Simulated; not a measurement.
In doubt: masses and optical values from hybrid runs of this build are listed as unsure, which bears on the screening that GW takes from such a start.

Two G0W0 runs on ZnIn2S4 (Fd-3m).

The structure is cubic, space group Fd-3m (No. 227). Conventional cell: a = 10.590 Å, b = 10.590 Å, c = 10.590 Å, α = 90.00°, β = 90.00°, γ = 90.00°. Nearest to Zn lie 4 S at 2.37 Å. Nearest to In lie 6 S at 2.61 Å. Nearest to S lie 1 Zn at 2.37 Å and 3 In at 2.61 Å. Farther neighbours and most contacts between anions are not listed.

```
Zn In S
1.0
     0.00000    5.29500    5.29500
     5.29500    0.00000    5.29500
     5.29500    5.29500    0.00000
Zn In S
2 4 8
Direct
  0.50000 0.50000 0.50000
  0.75000 0.75000 0.75000
  0.12500 0.12500 0.12500
  0.62500 0.12500 0.12500
  0.12500 0.12500 0.62500
  0.12500 0.62500 0.12500
  0.37104 0.37104 0.37104
  0.36311 0.87896 0.87896
  0.37104 0.37104 0.88689
  0.87896 0.36311 0.87896
  0.88689 0.37104 0.37104
  0.87896 0.87896 0.87896
  0.37104 0.88689 0.37104
  0.87896 0.87896 0.36311
```

Geometry: measured cell, ions relaxed with LDA. The runs that relaxed it are not among those shown.

The first (start HSE06, 4×4×4 mesh, 1494 empty bands, screening to 170 eV, hard PAW files; 1 × NVIDIA GB200 (shared by 2 runs) with 16 threads of Arm Neoverse V2, shared host) gave, on its mesh: starting gap 2.47 eV, G0W0 gap 2.84 eV, RPA ε∞ (mean) 5.39, 5.9 min.

Q: The second changes start from HSE06 to PBE0. What does it give?

It gave: starting gap 3.12 eV, G0W0 gap 3.02 eV, RPA ε∞ (mean) 4.93, 5.9 min. The G0W0 gap moves by +0.18 eV, +0.65 eV from the start and −0.47 eV from the correction. Σc changes by −0.09 eV at the valence top and +0.06 eV at the conduction bottom, and Σx − Vxc between them by −0.63 eV.

Limits: not at the basis limit; no spin-orbit coupling.

[Paths, hosts, dates, memory and timing lines, banners, echoed tables and standing remarks are left out of the program output.]

[Logs are printed without paths, hosts, clocks, repeated set-up lines and the standing remarks that a program may print on its own settings, such as how far it seeks lower states.]

[Runs of the session that timed out or met a known fault of the program may be left out.]

[Cells called generated may have been cut or substituted from an entry of the Crystallography Open Database or the Materials Project.]

[Hosts, paths, dates, database ids (printed as entryN), source tags and the programs' standing remarks are cut or masked in the printed files.]
